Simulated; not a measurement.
# Ga2O3 (R-3c):Ga_i (6-fold void), thermodynamic levels from a 80-atom cell, part 2 of 2

Wanted: the transition levels of a self-interstitial in Ga2O3 (R-3c), from a cell of 80 host atoms with 1 Ga put in.

Place-levels on PBEsol runs: charge-transition levels and formation energies with image-charge correction and potential alignment at the atomic sites; PAW set soft_1.

So far. Step 3 (place-levels, PBEsol): Under PBEsol the gap is 2.70 eV, (+3/+2) 2.71 (outside the gap) (with band filling), (+2/+1) 2.70 (with band filling), (+1/0) 3.55 (outside the gap) (with band filling) eV.

### Step 3. place-levels, PBEsol (continued)

Levels between the charges placed, in eV above the valence top:

|  | gap (eV) | (+3/+2) | (+2/+1) | (+1/0) |
| --- | --- | --- | --- | --- |
| PBEsol | 2.70 | 2.71 | 2.70 | 3.55 |

Corrections by state:

| charge | moment (μB) | image terms and alignment (eV) | band filling (eV) | ε used | over the lowest of its charge, as the program ranks them, band filling apart (eV) |
| --- | --- | --- | --- | --- | --- |
| +3 | 0.0 | 2.065 | - | principal values (13.08, 13.08, 18.82) | 0.000 |
| +2 | 1.0 | 1.165 | -0.499 | principal values (13.08, 13.08, 18.82) | 0.000 |
| +1 | 0.0 | 0.476 | -1.229 | principal values (13.08, 13.08, 18.82) | 0.000 |
| 0 | 1.0 | 0.000 | -1.696 | - | 0.000 |

The charged structures listed were also run neutral, and place-levels reads from each pair, by the potential or the spins, how wide the charge is by which they differ; that can be the carrier of either run.

| charge | rms radius (Å) | spread where it is widest against the cell (Å) | wide from (Å) | reading |
| --- | --- | --- | --- | --- |
| +3 | 5.6 | 3.22 | 1.43 | wide |
| +2 | 5.8 | 3.32 | 1.43 | wide |
| +1 | 6.4 | 3.68 | 1.43 | wide |

The neutral runs of these pairs need not share the spin of the lowest neutral state, and very wide values only mean spread over the cell.

From the program's caveats on the states, each cut to its opening words:

- charge +3: it parts from the run at its places by a charge that spreads by about 3.2 Å along one vector (1.4 Å or more is wide), by its potential at epsilon [4.48, 4.48, [...]
- charge +3: its sublattices stand up to 0.0181 Å off the host's, which by the two runs' forces adds about -0.01 eV to its energy against the host's, and moves the band [...]
- charge +3, +1: its displacements don't fall off away from the defect: farther atoms stand 0.038 Å off the host's places
- charge +2 (1 μB): it parts from the run at its places by a charge that spreads by about 3.3 Å along one vector (1.4 Å or more is wide), by its potential at epsilon [4.48, 4.48, [...]
- charge +2 (1 μB): a band-filling correction moves a carrier to the host's band edge, which changes its energy by -0.499 eV
- charge +2 (1 μB): its sublattices stand up to 0.0201 Å off the host's, which by the two runs' forces adds about -0.01 eV to its energy against the host's, and moves the band [...]
- charge +2 (1 μB): its displacements don't fall off away from the defect: farther atoms stand 0.039 Å off the host's places
- charge +2 (1 μB): its moments are held at its close (magnetization.spin_locking), by a field of 0.515 eV a Bohr magneton, and its energy and levels are of the state that this [...]
- charge +1: it parts from the run at its places by a charge that spreads by about 3.7 Å along one vector (1.4 Å or more is wide), by its potential at epsilon [4.48, 4.48, [...]
- charge +1: a band-filling correction moves a carrier to the host's band edge, which changes its energy by -1.229 eV
- charge +1: its sublattices stand up to 0.0223 Å off the host's, which by the two runs' forces adds about -0.01 eV to its energy against the host's, and moves the band [...]
- charge 0 (1 μB): a band-filling correction moves a carrier to the host's band edge, which changes its energy by -1.696 eV
- charge 0 (1 μB): its displacements don't fall off away from the defect: farther atoms stand 0.027 Å off the host's places
- charge 0 (1 μB): its moments are held at its close (magnetization.spin_locking), by a field of 0.161 eV a Bohr magneton, and its energy and levels are of the state that this [...]

The host's formation energy from the elements is -1.922 eV per atom; it sets how far the chemical potentials can move.

Formation energies (eV), Ga-rich (Δμ(Ga) = 0.00 eV, Δμ(O) = -3.20 eV):

| charge | Fermi level at the valence top | at the conduction bottom |
| --- | --- | --- |
| +3 | -3.95 | 4.14 |
| +2 | -1.25 | 4.15 |
| +1 | 1.45 | 4.15 |
| 0 | 5.00 | 5.00 |

Formation energies (eV), O-rich (Δμ(O) = 0.00 eV, Δμ(Ga) = -4.81 eV):

| charge | Fermi level at the valence top | at the conduction bottom |
| --- | --- | --- |
| +3 | 0.85 | 8.95 |
| +2 | 3.56 | 8.96 |
| +1 | 6.26 | 8.96 |
| 0 | 9.81 | 9.81 |

### Step 4. The same at the relaxations' own k-points

The relaxations' own energies give the levels at their sampling, for comparison.

levels.relax_mesh.yaml reads:

```yaml
host:
  run: host.relax.run
states: [q0_M1.relax.run, qp1.relax.run, qp2_M1.relax.run, qp3.relax.run]
chemical_potentials:
  Ga:
    energy: -3743.205341
    dataset: <sha256 of the dataset>
```

Launch:

```sh
> dft place-levels levels.relax_mesh.yaml -- --threads 4 --pin off --max-ram 15073MiB
```

Numbers of over 12 decimals in the logs are rounded to 6 here.

The program printed:

```text
(+3/+2) 2.412 eV above the valence edge, 0.280 eV under the conduction edge
(+2/+1) 2.624 eV above the valence edge, 0.068 eV under the conduction edge
[...]
formation energy of charge +3: -3.944 eV with the Fermi level at the valence edge
formation energy of charge +2: -1.531 eV with the Fermi level at the valence edge
formation energy of charge +1: +1.093 eV with the Fermi level at the valence edge
formation energy of charge 0: +4.685 eV with the Fermi level at the valence edge
  edges by pbesol, gap 2.692 eV; the host is sampled to repeats of 10.00 Å
[... the lines on each state left out ...]
```

It took 0.16 s on 4 threads of Arm Neoverse V1, shared host.

Levels between neighbouring charges, in eV above the valence top:

|  | gap (eV) | (+3/+2) | (+2/+1) | (+1/0) |
| --- | --- | --- | --- | --- |
| one point at (¼, ¼, ¼) | 2.69 | 2.41 | 2.62 | 3.59 |
| a 2×2×2 shifted mesh | 2.70 | 2.71 | 2.70 | 3.55 |

Going from one point at (¼, ¼, ¼) to a 2×2×2 shifted mesh moves formation energies against the elements by up to 0.36 eV; band-filling terms, which differ between samplings, are in these energies.

### Step 5. Levels against the band edges, r2SCAN

r2SCAN on the same structure is run to see how far the result rests on the functional, though not on the errors that semilocal functionals share; the sampling changes too, to one point at (¼, ¼, ¼), so differences hold both changes.

qp1.r2scan/input.yaml reads:

```yaml
crystal:
  checkpoint: "../qp1.relax.run"
  host: checkpoint
total_charge: 1
basis:
  ecutwfc: 500
  xc_grid: 2
hamiltonian:
  xc: r2scan
  pseudopotentials: { kind: paw, paw: { folder: soft_1 } }
kpoints:
  mp_grid: { grid: [1, 1, 1], shift: [0.25, 0.25, 0.25] }
scf:
  occupations: { method: fermi_dirac, width: 0.01 }
  max_iter: 80
output:
  forces: true
  eigenvalues: true
  charged_corrections:
    epsilon: [4.48, 4.48, 4.34]
    static_epsilon: [13.08, 13.08, 18.82]
    defect_position: [0.011448, 0.008816, 0.479736]
checkpoint:
  write: "../qp1.r2scan.run"
  compress: false
  write_wavefunctions: false
  write_every: 100000
```

Run time: 62 s. Hardware: 4 threads; peak memory 2.6 GiB.

levels.r2scan.yaml reads:

```yaml
host:
  run: host.r2scan.run
states: [q0_M1.r2scan.run, qp1.r2scan.run, qp2_M1.r2scan.run, qp3.r2scan.run]
geometry_from:
  q0_M1.r2scan.run: q0_M1.relax.run
  qp1.r2scan.run: qp1.relax.run
  qp2_M1.r2scan.run: qp2_M1.relax.run
  qp3.r2scan.run: qp3.relax.run
  host.r2scan.run: host.relax.run
chemical_potentials:
  Ga:
    energy: -3790.270342
    dataset: <sha256 of the dataset>
```

Launch:

```sh
> dft place-levels levels.r2scan.yaml -- --threads 4 --pin off --max-ram 15073MiB
```

The program printed:

```text
(+3/+2) 3.128 eV above the valence edge, 0.344 eV under the conduction edge
(+2/+1) 3.347 eV above the valence edge, 0.124 eV under the conduction edge
[...]
formation energy of charge +3: -4.657 eV with the Fermi level at the valence edge
formation energy of charge +2: -1.530 eV with the Fermi level at the valence edge
formation energy of charge +1: +1.818 eV with the Fermi level at the valence edge
formation energy of charge 0: +5.966 eV with the Fermi level at the valence edge
  edges by r2scan, gap 3.472 eV; the host is sampled to repeats of 10.00 Å
[... the lines on each state left out ...]
```

The job ended after 0.28 s (4 threads).

Under r2SCAN the gap is 3.47 eV, (+3/+2) 3.13, (+2/+1) 3.35, (+1/0) 4.15 (outside the gap) (with band filling) eV.

### Step 6. The ladder

Levels between neighbouring charges, in eV above each run's own valence top:

|  | gap (eV) | (+3/+2) | (+2/+1) | (+1/0) | CPU time a state at this stage (restarts are quicker than cold starts) |
| --- | --- | --- | --- | --- | --- |
| PBEsol, 2×2×2 shifted mesh | 2.70 | 2.71 | 2.70 | 3.55 | 16 min |
| r2SCAN on PBEsol structures, (¼, ¼, ¼) | 3.47 | 3.13 | 3.35 | 4.15 | 7 min |

### Step 7. Summary of results

| Quantity | Value |
| --- | --- |
| gap of the host | 2.70 eV (PBEsol) |
| level (plus 3/plus 2) | 2.71 eV above the valence top, past the conduction bottom, not a change between lowest states (3.20 eV above the valence top without the band-filling term) |
| level (plus 2/plus 1) | 2.70 eV above the valence top, at the conduction bottom, not a change between lowest states (3.43 eV above the valence top without the band-filling term) |
| level (plus 1/0) | 3.55 eV above the valence top, past the conduction bottom (4.02 eV above the valence top without the band-filling term) |
| lowest of the charges placed, just above the valence top (0.02 eV) | +3 |
| lowest of the charges placed, just below the conduction bottom (0.02 eV) | +3 |
| lowest formation energy at mid-gap of the charges run, Ga-rich | 0.10 eV |
| lowest formation energy at mid-gap of the charges run, O-rich | 4.90 eV |

In words: Of the charges placed (0, +1, +2 and +3), +3 is the lowest from 0.02 eV above the valence top to 0.02 eV below the conduction bottom, a gap of 2.70 eV. Charges above +3 and below 0 were not placed, so these runs say nothing of levels that involve them. States placed: +3 at 0 μB; +2 at 1 μB; +1 at 0 μB; 0 at 1 μB. Other spin states or structures, where not listed, weren't placed. The program finds carriers beyond a band edge of the host and adds a band-filling term at charge 0 (-1.70 eV), +1 (-1.23 eV) and +2 (-0.50 eV); steps to such a charge show no bound level, and a defect level inside a band would be read the same way. Corrections reach 2.1 eV, so the cell is small for these charges and their levels are rough. Going from one point at (¼, ¼, ¼) to a 2×2×2 shifted mesh moves formation energies against the elements by up to 0.36 eV; band-filling terms, which differ between samplings, are in these energies. What this leaves open: PBEsol makes the gap too small and tends to spread out bound carriers; where a gas molecule sets a chemical potential or the host's formation energy, its binding is uncorrected; force components of up to 0.69 eV/Å remain in a run at the final settings.

[Logs are printed without paths, hosts, clocks, repeated set-up lines and the standing remarks that a program may print on its own settings, such as how far it seeks lower states.]

[Hosts, paths, dates, database ids (printed as entryN), source tags and the programs' standing remarks are cut or masked in the printed files.]

[Where a table of states has a column of steps, it counts the stored structures, which are thinned; the runs took as many ionic steps or more.]

[A defect's name tells the site on which it was built; relaxed atoms can leave that site.]

[For some hosts the program warned that the k-mesh of the response run may be too coarse for force constants and the static dielectric constant; such warnings are not shown here.]
